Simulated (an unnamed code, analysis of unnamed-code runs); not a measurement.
**Migration in LaScO3 (Pnma): V_O hop (2.9 Å), charge +2**

How high is the barrier when O changes place in LaScO3 (Pnma)? The case: V_O hop (2.9 Å), charge +2, in a cell of 40 host atoms with 1 O taken out.

Calculated with the unnamed code; plane-wave PAW DFT, PBE; nudged elastic band between two relaxed defect structures at fixed charge in a uniform background.

## Step 1: Set-up

The cell holds 39 atoms: 8 La, 8 Sc and 23 O. Cell: a = 9.939 Å, b = 8.156 Å, c = 10.018 Å, α = 65.4°, β = 48.2°, γ = 66.4°. It derives from LaScO3 (space group Pnma). Nearest the centre at fractional (0.316, 0.086, 0.032): O36 at 1.47 Å, Sc14 at 1.52 Å, La5 at 2.17 Å, La1 at 2.55 Å, O38 at 2.62 Å, O31 at 2.62 Å, O26 at 2.70 Å, Sc11 at 2.97 Å. The cell carries charge +2.

The cell's shortest repeat is 8.2 Å.

## Step 2: Relaxation of the start point, charge +2

A barrier is counted from a minimum, so both ends are relaxed first. Small random displacements break the symmetry of the ideal sites, so that the defect can distort if it gains by it. The charge of +2 is set by the electron count, and a uniform background keeps the cell neutral.

qp2.start/input.yaml reads:

```yaml
crystal:
  lattice:
    - [0.0, 8.14383348, 5.69789441]
    - [5.83496955, 0.0, 5.69789441]
    - [5.83496955, 8.14383348, 0.0]
  atoms:
    - { symbol: La, position: [0.15377151, 0.85806603, 0.09622849] }
    - { symbol: La, position: [0.65377151, 0.35806603, 0.59622849] }
    - { symbol: La, position: [0.35806603, 0.15377151, 0.39193397] }
    - { symbol: La, position: [0.85806603, 0.65377151, 0.89193397] }
    - { symbol: La, position: [0.14193397, 0.34622849, 0.10806603] }
    - { symbol: La, position: [0.64193397, 0.84622849, 0.60806603] }
    - { symbol: La, position: [0.34622849, 0.64193397, 0.40377151] }
    - { symbol: La, position: [0.84622849, 0.14193397, 0.90377151] }
    - { symbol: Sc, position: [0.25, 0.75, 0.75] }
    - { symbol: Sc, position: [0.75, 0.25, 0.25] }
    - { symbol: Sc, position: [0.25, 0.25, 0.75] }
    - { symbol: Sc, position: [0.75, 0.75, 0.25] }
    - { symbol: Sc, position: [0.0, 0.5, 0.5] }
    - { symbol: Sc, position: [0.5, 0.0, 0.0] }
    - { symbol: Sc, position: [0.0, 0.0, 0.5] }
    - { symbol: Sc, position: [0.5, 0.5, 0.0] }
    - { symbol: O, position: [0.30693376, 0.59194801, 0.94306624] }
    - { symbol: O, position: [0.80693376, 0.09194801, 0.44306624] }
    - { symbol: O, position: [0.09194801, 0.30693376, 0.65805199] }
    - { symbol: O, position: [0.59194801, 0.80693376, 0.15805199] }
    - { symbol: O, position: [0.90805199, 0.69306624, 0.34194801] }
    - { symbol: O, position: [0.19306624, 0.90805199, 0.55693376] }
    - { symbol: O, position: [0.69306624, 0.40805199, 0.05693376] }
    - { symbol: O, position: [0.17650896, 0.52702004, 0.76964742] }
    - { symbol: O, position: [0.67650896, 0.02702004, 0.26964742] }
    - { symbol: O, position: [0.02702004, 0.17650896, 0.02682359] }
    - { symbol: O, position: [0.52702004, 0.67650896, 0.52682359] }
    - { symbol: O, position: [0.27682359, 0.51964742, 0.27702004] }
    - { symbol: O, position: [0.77682359, 0.01964742, 0.77702004] }
    - { symbol: O, position: [0.01964742, 0.27682359, 0.42650896] }
    - { symbol: O, position: [0.51964742, 0.77682359, 0.92650896] }
    - { symbol: O, position: [0.32349104, 0.97297996, 0.73035258] }
    - { symbol: O, position: [0.82349104, 0.47297996, 0.23035258] }
    - { symbol: O, position: [0.47297996, 0.32349104, 0.47317641] }
    - { symbol: O, position: [0.97297996, 0.82349104, 0.97317641] }
    - { symbol: O, position: [0.22317641, 0.98035258, 0.22297996] }
    - { symbol: O, position: [0.72317641, 0.48035258, 0.72297996] }
    - { symbol: O, position: [0.48035258, 0.22317641, 0.07349104] }
    - { symbol: O, position: [0.98035258, 0.72317641, 0.57349104] }
total_charge: 2
basis:
  ecutwfc: 420
  xc_grid: 2
hamiltonian:
  xc: pbe
kpoints:
  mp_grid: { grid: [1, 1, 1], shift: [0.25, 0.25, 0.25] }
scf:
  occupations: { method: fixed }
  max_iter: 80
output:
  forces: true
relax:
  f_tol: 0.015
  max_steps: 70
  random_displacement: { amplitude: 0.03, seed: 1193 }
```

Started as:

```sh
$ dft run input.yaml --threads 4 --pin off --max-ram 7536MiB --backend cpu --events-out ev --progress --plain --runs-dir out
```

Numbers of over 12 decimals in the logs are rounded to 6 here.

The program printed:

```text
[... repeated set-up lines and file paths are left out, and long positions are rounded to six places ...]
The last accepted step is kept in <dir> (removed where the run ends without a failure and the disk answers)
Engine: dft, aarch64-unknown-linux-gnu
Pseudopotentials: kind: paw
Pseudopotential: La, paw, valence charge 11, recommended cutoff 420 eV (normal), La.paw
Pseudopotential: Sc, paw, valence charge 11, recommended cutoff 420 eV (normal), Sc.paw
Pseudopotential: O, paw, valence charge 6, recommended cutoff 420 eV (normal), O.paw
Functional definition: PBE
  parameter kappa = 0.804
  parameter beta = 0.066725
  exchange = pbe_x(kappa = kappa, mu = beta*pi^2/3)
  correlation = pbe_c(beta = beta)
Crystal: 39 atoms, lattice volume = 541.517 Å³
Basis set: ecut = 420 eV, 10651 PW (Γ), exchange–correlation on 144×120×144 points (8 copies of the dense FFT grid, shifted against one another)
Bands: 195, of which v1, the nominal top of the filled ones, is band 156 counted from 1 (155 counted from 0)
Symmetry: 1 space group operations
k-points: 1
Non-local potential: La, projectors of the file, l = 0: 3, l = 1: 2, l = 2: 2, l = 3: 3
Non-local potential: Sc, projectors of the file, l = 0: 3, l = 1: 2, l = 2: 3, l = 3: 1
Non-local potential: O, projectors of the file, l = 0: 2, l = 1: 2, l = 2: 1
PAW form: soft (Blöchl's): semilocal exchange-correlation on the pseudo side does not see the compensation charge
PAW one-centre angular grid: La, 590 points (default); XC on 64 Gauss nodes
PAW one-centre angular grid: Sc, 590 points (default); XC on 64 Gauss nodes
PAW one-centre angular grid: O, 110 points (default); XC on 64 Gauss nodes
Initial density: superposition of atomic densities (neutral atoms scaled as one to the charged cell's electrons: chi_scale 0, normalization atom), corrected by the library's trained network
Initial wavefunctions: pseudopotential atomic-orbital guess
Functional: x = pbe(κ = 0.804, μ = 0.219515), c = pbe(β = 0.066725)
SCF iter   1: F=—  HF=-80240.190191 eV  |F-HF|=—  |Δ(HF+E_count)|=         —  Δρ=2.00e-2  dr2=6.44e0  ethr=1.77e-3  ⟨swp⟩=4.0  Hψ=678  notcnv=0  defer=36
preconditioner: auto → Resta (q_TF=auto, 2.489 Å⁻¹)  ε∞=4.2  [insulator: Δε(μ)=3.129 eV  Ē_g=14.880 eV  n_scr=130 (ndim 8)  ℏωp=26.7 eV  f_vac=0.000  ε∞_Penn≈4.2]
SCF iter   2: F=—  HF=-80238.810713 eV  |F-HF|=—  |Δ(HF+E_count)|=    1.38e0  Δρ=1.05e-2  dr2=1.57e0  ethr=1.77e-3  ⟨swp⟩=3.0  Hψ=311  notcnv=0  defer=37
SCF iter   3: F=—  HF=-80238.449267 eV  |F-HF|=—  |Δ(HF+E_count)|=   3.61e-1  Δρ=7.89e-3  dr2=5.54e-1  ethr=5.04e-4  ⟨swp⟩=4.0  Hψ=312  notcnv=0  defer=37
SCF iter   4: F=—  HF=-80238.339641 eV  |F-HF|=—  |Δ(HF+E_count)|=   1.10e-1  Δρ=2.32e-3  dr2=4.25e-2  ethr=1.77e-4  ⟨swp⟩=4.0  Hψ=356  notcnv=0  defer=37
SCF iter   5: F=—  HF=-80238.339386 eV  |F-HF|=—  |Δ(HF+E_count)|=   2.55e-4  Δρ=1.24e-3  dr2=1.14e-2  ethr=1.36e-5  ⟨swp⟩=4.0  Hψ=315  notcnv=0  defer=37
SCF iter   6: F=—  HF=-80238.339516 eV  |F-HF|=—  |Δ(HF+E_count)|=   1.29e-4  Δρ=6.15e-4  dr2=2.01e-3  ethr=3.64e-6  ⟨swp⟩=3.0  Hψ=277  notcnv=0  defer=37
SCF iter   7: F=—  HF=-80238.338659 eV  |F-HF|=—  |Δ(HF+E_count)|=   8.56e-4  Δρ=1.52e-4  dr2=1.07e-4  ethr=6.46e-7  ⟨swp⟩=2.0  Hψ=337  notcnv=0  defer=37
SCF iter   8: F=—  HF=-80238.338748 eV  |F-HF|=—  |Δ(HF+E_count)|=   8.89e-5  Δρ=5.97e-5  dr2=1.75e-5  ethr=3.43e-8  ⟨swp⟩=2.0  Hψ=310  notcnv=0  defer=37
SCF iter   9: F=—  HF=-80238.338754 eV  |F-HF|=—  |Δ(HF+E_count)|=   6.27e-6  Δρ=4.05e-5  dr2=7.92e-6  ethr=1.80e-9  ⟨swp⟩=5.0  Hψ=685  notcnv=0
SCF iter  10: F=-80238.338754 eV  HF=-80238.338754 eV  |F-HF|=1.60e-7  |Δ(HF+E_count)|=   2.25e-7  Δρ=9.55e-6  dr2=4.97e-7  ethr=1.80e-9  ⟨swp⟩=4.0  Hψ=539  notcnv=0
SCF 1 converged in 10 iterations: F = -80238.338754 eV  dr2 = 4.97e-7
  greatest PAW one-centre occupation: 0.998 electrons in one spin orbital (limit 2), on the Sc atom at site 14 (counted from 0), in its partial waves of l = 0
relax step   1: F+E_penalty+E_count = -80238.33875428 eV  Δ(F+E_penalty+E_count) = +0.000e0 eV  max|allowed force component| = 3.584e0 eV/Å  Δτ_max = 0.0000 Å  (10 SCF iters, dr2 threshold 5.63e-6 eV, accepted)
[... the SCF cycles and remarks between the steps are left out from here to the last step ...]
relax step   2: F+E_penalty+E_count = -80239.73739593 eV  Δ(F+E_penalty+E_count) = -1.399e0 eV  max|allowed force component| = 1.006e0 eV/Å  Δτ_max = 0.1983 Å  (7 SCF iters, dr2 threshold 1.00e-4 eV, accepted)
relax step   3: F+E_penalty+E_count = -80240.17364361 eV  Δ(F+E_penalty+E_count) = -4.362e-1 eV  max|allowed force component| = 4.811e-1 eV/Å  Δτ_max = 0.2000 Å  (7 SCF iters, dr2 threshold 6.32e-5 eV, accepted)
relax step   4: F+E_penalty+E_count = -80240.22747437 eV  Δ(F+E_penalty+E_count) = -5.383e-2 eV  max|allowed force component| = 1.270e-1 eV/Å  Δτ_max = 0.1159 Å  (7 SCF iters, dr2 threshold 1.82e-5 eV, accepted)
relax step   5: F+E_penalty+E_count = -80240.24952157 eV  Δ(F+E_penalty+E_count) = -2.205e-2 eV  max|allowed force component| = 3.656e-2 eV/Å  Δτ_max = 0.0583 Å  (7 SCF iters, dr2 threshold 1.12e-6 eV, accepted)
SCF iter   1: F=—  HF=-80240.251538 eV  |F-HF|=—  |Δ(HF+E_count)|=         —  Δρ=5.21e-4  dr2=1.34e-3  ethr=4.03e-6  ⟨swp⟩=3.0  Hψ=336  notcnv=0  defer=37
SCF iter   2: F=—  HF=-80240.251352 eV  |F-HF|=—  |Δ(HF+E_count)|=   1.86e-4  Δρ=2.78e-4  dr2=3.71e-4  ethr=4.29e-7  ⟨swp⟩=2.0  Hψ=301  notcnv=0  defer=37
SCF iter   3: F=—  HF=-80240.251314 eV  |F-HF|=—  |Δ(HF+E_count)|=   3.86e-5  Δρ=1.80e-4  dr2=1.55e-4  ethr=1.19e-7  ⟨swp⟩=2.0  Hψ=275  notcnv=0  defer=34
SCF iter   4: F=—  HF=-80240.251279 eV  |F-HF|=—  |Δ(HF+E_count)|=   3.53e-5  Δρ=3.05e-5  dr2=4.89e-6  ethr=4.98e-8  ⟨swp⟩=2.0  Hψ=273  notcnv=0  defer=32
SCF iter   5: F=—  HF=-80240.250272 eV  |F-HF|=—  |Δ(HF+E_count)|=   1.01e-3  Δρ=7.85e-6  dr2=2.92e-7  ethr=1.57e-9  ⟨swp⟩=3.0  Hψ=312  notcnv=0  defer=31
SCF iter   6: F=—  HF=-80240.250272 eV  |F-HF|=—  |Δ(HF+E_count)|=   1.96e-7  Δρ=5.41e-6  dr2=1.40e-7  ethr=3.21e-11  ⟨swp⟩=5.0  Hψ=650  notcnv=0
SCF iter   7: F=-80240.250272 eV  HF=-80240.250272 eV  |F-HF|=2.12e-9  |Δ(HF+E_count)|=   5.78e-9  Δρ=1.88e-6  dr2=1.79e-8  ethr=3.21e-11  ⟨swp⟩=4.0  Hψ=558  notcnv=0
SCF 6 converged in 7 iterations: F = -80240.250272 eV  dr2 = 1.79e-8
relax step   6: F+E_penalty+E_count = -80240.25027175 eV  Δ(F+E_penalty+E_count) = -7.502e-4 eV  max|allowed force component| = 1.220e-2 eV/Å  Δτ_max = 0.0077 Å  (7 SCF iters, accepted)
SCF converged after 7 iterations
Free energy (F): -80240.250272 eV
Harris-Foulkes:  -80240.250272 eV  (|F-HF|=2.12e-9)
Internal energy: -80240.250272 eV  (E = F + TS)
E sigma→0 (E₀):  -80240.250272 eV
Fermi energy:    9.585654 eV
--- Per-component energies (eV) ---
  E_band       = -1037.132007
  E_kinetic    = 7657.367313
  E_local      = -15978.185131  (includes V_loc(G=0)·N_el)
  E_nonlocal   = 2491.942513
  E_hartree    = 5715.102308
  E_xc         = -3661.695905
  E_vxc        = -4399.427384  (∫ρ·V_xc dr)
  E_paw        = -54597.951897  (= ΣΔE_a)
  E_vpaw       = -2239.089611  (= ΣTr[D̂ρ^β])
  E_aug_tail   = 0.056126  (compensation charges beyond the density's cutoff)
  E_ewald      = -21866.885599
  E_smearing   = -0.000000  (= −TS)
  E_closure    = 0.000000  (closes the sum)
  E_deformation_potential = 41.169148  (in the stress; not in F)
  Σ components = -80240.250272   (vs F -80240.250272, Δ=0.00e0)
--- Forces (eV/Å), atoms counted from 1 ---
  atom   1  La     0.00138378    -0.00135608    -0.00069848
  atom   2  La     0.01035078    -0.00109992    -0.00504897
  atom   3  La     0.00121694    -0.00101749     0.00086340
  atom   4  La    -0.00169218     0.00415576     0.00123388
  atom   5  La    -0.00033153    -0.00002537    -0.00141729
  atom   6  La    -0.00061614    -0.00167359    -0.00292155
  atom   7  La     0.00258024     0.00017388     0.00219528
  atom   8  La     0.00109997    -0.00139078    -0.00013249
  atom   9  Sc    -0.01219975     0.00415321    -0.00037696
  atom  10  Sc     0.00343145     0.00826600    -0.00346529
  atom  11  Sc    -0.00312709     0.00283266    -0.00220157
  atom  12  Sc    -0.00690793     0.00772274    -0.00329618
  atom  13  Sc    -0.00325555    -0.01124352    -0.00652379
  atom  14  Sc    -0.00437953    -0.00147472    -0.00613593
  atom  15  Sc     0.00240046    -0.00464187    -0.00506547
  atom  16  Sc    -0.00744468    -0.00739075    -0.00507204
  atom  17  O      0.00381170     0.00242817     0.00801110
  atom  18  O     -0.00459475    -0.00040990     0.00225115
  atom  19  O     -0.00163286    -0.00260132    -0.00154948
  atom  20  O      0.00256187    -0.00100063    -0.00172561
  atom  21  O      0.00139853     0.00035562    -0.00099066
  atom  22  O      0.00226029     0.00351269     0.00523969
  atom  23  O      0.00162624    -0.00303371     0.00161376
  atom  24  O     -0.00035540    -0.00059476    -0.00474649
  atom  25  O     -0.00135921    -0.00541767    -0.00042846
  atom  26  O      0.00227587    -0.00692967    -0.00208790
  atom  27  O      0.00413266    -0.00342894     0.00188077
  atom  28  O     -0.00185826     0.00272040     0.00492078
  atom  29  O      0.00242371     0.00610636     0.00006146
  atom  30  O     -0.00729164     0.00334666     0.00471562
  atom  31  O      0.00568738     0.00137804     0.00354537
  atom  32  O      0.00627543     0.00169453     0.00206675
  atom  33  O     -0.00297894     0.00175650     0.00427701
  atom  34  O     -0.00417197    -0.00750298    -0.00007251
  atom  35  O     -0.00110401    -0.00744236     0.00696620
  atom  36  O      0.00247004     0.00115441     0.00256006
  atom  37  O      0.00587466     0.00474287     0.00043600
  atom  38  O      0.00000316     0.00405341    -0.00152397
  atom  39  O      0.00205343     0.00911556     0.00264952
  max |Σ_I F_I| component: 1.72e-5 eV/Å
--- Relaxed structure (6 steps of the walk, 6 accepted, 0 SCFs on fresh bases) ---
  F+E_penalty+E_count = -80240.25027175 eV   max|allowed force component| = 1.220e-2 eV/Å
  atoms:
    - { symbol: La, position: [0.150802, 0.863713, 0.099078] }
    - { symbol: La, position: [0.672156, 0.366777, 0.577749] }
    - { symbol: La, position: [0.359602, 0.150697, 0.382879] }
    - { symbol: La, position: [0.866686, 0.643333, 0.890223] }
    - { symbol: La, position: [0.129570, 0.353470, 0.120345] }
    - { symbol: La, position: [0.643069, 0.844508, 0.606938] }
    - { symbol: La, position: [0.351859, 0.626606, 0.415678] }
    - { symbol: La, position: [0.834619, 0.143873, 0.898137] }
    - { symbol: Sc, position: [0.249761, 0.751154, 0.754065] }
    - { symbol: Sc, position: [0.751768, 0.245593, 0.248643] }
    - { symbol: Sc, position: [0.230190, 0.250767, 0.746743] }
    - { symbol: Sc, position: [0.753733, 0.754163, 0.246852] }
    - { symbol: Sc, position: [0.003267, 0.504985, 0.496062] }
    - { symbol: Sc, position: [0.503497, -0.022563, 0.019536] }
    - { symbol: Sc, position: [0.001532, -0.003893, 0.497877] }
    - { symbol: Sc, position: [0.495945, 0.504863, 4.1283779936951426e-5] }
    - { symbol: O, position: [0.301485, 0.594355, 0.948413] }
    - { symbol: O, position: [0.815632, 0.084635, 0.434475] }
    - { symbol: O, position: [0.087769, 0.305166, 0.659004] }
    - { symbol: O, position: [0.590633, 0.802238, 0.162621] }
    - { symbol: O, position: [0.910213, 0.687497, 0.339648] }
    - { symbol: O, position: [0.194154, 0.907649, 0.554536] }
    - { symbol: O, position: [0.695089, 0.406122, 0.056088] }
    - { symbol: O, position: [0.186335, 0.516949, 0.772610] }
    - { symbol: O, position: [0.679069, 0.030265, 0.260921] }
    - { symbol: O, position: [0.043457, 0.186461, 0.026805] }
    - { symbol: O, position: [0.527553, 0.679341, 0.527098] }
    - { symbol: O, position: [0.285198, 0.505864, 0.284437] }
    - { symbol: O, position: [0.756028, 0.035655, 0.769563] }
    - { symbol: O, position: [0.011360, 0.279677, 0.432577] }
    - { symbol: O, position: [0.506506, 0.786256, 0.930757] }
    - { symbol: O, position: [0.319558, 0.973550, 0.743099] }
    - { symbol: O, position: [0.817863, 0.473472, 0.237970] }
    - { symbol: O, position: [0.480842, 0.311609, 0.494938] }
    - { symbol: O, position: [0.965609, 0.825626, 0.965180] }
    - { symbol: O, position: [0.223243, 1.007763, 0.205843] }
    - { symbol: O, position: [0.723052, 0.485025, 0.721905] }
    - { symbol: O, position: [0.478114, 0.226298, 0.062161] }
    - { symbol: O, position: [0.990342, 0.720251, 0.569718] }
```

Run time: 31 s. Hardware: 4 threads of Arm Neoverse V1, shared host; peak memory 1 GiB.

Relaxation path:

```
step  energy less that of the first step (eV)  largest force component (eV/Å)
   1                                   0.0000                          3.5843
   2                                  -1.3986                          1.0060
   3                                  -1.8349                          0.4811
   4                                  -1.8887                          0.1270
   5                                  -1.9108                          0.0366
   6                                  -1.9115                          0.0122
```

The atoms that moved most (Å, from the sites as typed, ahead of the random displacement):

```
atom      dx      dy      dz  length
 O34   0.057   0.242  -0.023   0.249
 O29   0.049  -0.230  -0.027   0.236
Sc14  -0.019   0.188  -0.108   0.218
 O36   0.059  -0.139   0.157   0.218
Sc11  -0.015  -0.188  -0.108   0.217
 O26   0.057   0.134   0.151   0.210
 La2  -0.058   0.000   0.155   0.165
 La7  -0.021   0.143  -0.055   0.155
```

The relaxed structure:

```xyz
39
Lattice="0.0000 8.1438 5.6979 5.8350 0.0000 5.6979 5.8350 8.1438 0.0000" Properties=species:S:1:pos:R:3 pbc="T T T"
La    5.6179    2.0350    5.7806
La    5.5113   10.1790    5.9197
La    3.1134    6.0466    2.9076
La    8.9483   14.3080    8.6039
La    2.7647    2.0353    2.7523
La    8.4691   10.1799    8.4761
La    6.0817    6.2507    5.5752
La    6.0801   14.1113    5.5753
Sc    8.7829    8.1750    5.7031
Sc    2.8839    8.1472    5.6829
Sc    5.8204    7.9560    2.7404
Sc    5.8409    8.1486    8.5918
Sc    5.8411    4.0665    2.8960
Sc   -0.0177    4.2595    2.7403
Sc    2.8824    4.0671   -0.0135
Sc    2.9461    4.0392    5.7025
O     9.0020   10.1790    5.1044
O     3.0290   10.1807    5.1296
O     5.6259    6.0816    2.2389
O     5.6299    6.1344    7.9364
O     5.9934   10.1787    9.1036
O     8.5318    6.0972    6.2780
O     2.6970    6.1175    6.2746
O     7.5245    7.8095    4.0072
O     1.6991    7.6551    4.0417
O     1.2444    0.5722    1.3100
O     7.0395    8.5889    6.8768
O     4.6114    4.6390    4.5074
O     4.6984   12.4242    4.5109
O     4.1560    3.6153    1.6583
O    10.0187   11.7048    7.3660
O    10.0166    8.6541    7.3680
O     4.1512    8.5985    7.3579
O     4.7062    7.9466    4.5153
O    10.4493   15.7240   10.2063
O     7.0814    3.4944    7.0141
O     7.0424   11.7675    6.8835
O     1.6832    4.3999    4.0137
O     7.5269   12.7049    9.7468
```

Neighbours of O36 at the end:

```
atom  distance (Å)
Sc14         2.052
Sc15         2.185
 La1         2.407
 La5         2.549
 O38         2.879
 O31         2.920
 O26         2.922
 O30         2.932
 O18         2.976
```

Numbers from this step:

```
free energy                                                                                       : -80240.2503 eV
largest move from the ideal geometry of this structure, a common shift of the far atoms taken out : 0.2521 Å
```

The relaxation gained 1.912 eV and ended with a largest force component of 0.012 eV/Å.

[end of part 1 of 4]

[Logs are printed without paths, hosts, clocks, repeated set-up lines and the standing remarks that a program may print on its own settings, such as how far it seeks lower states.]

[Hosts, paths, dates, database ids (printed as entryN), source tags and the programs' standing remarks are cut or masked in the printed files.]
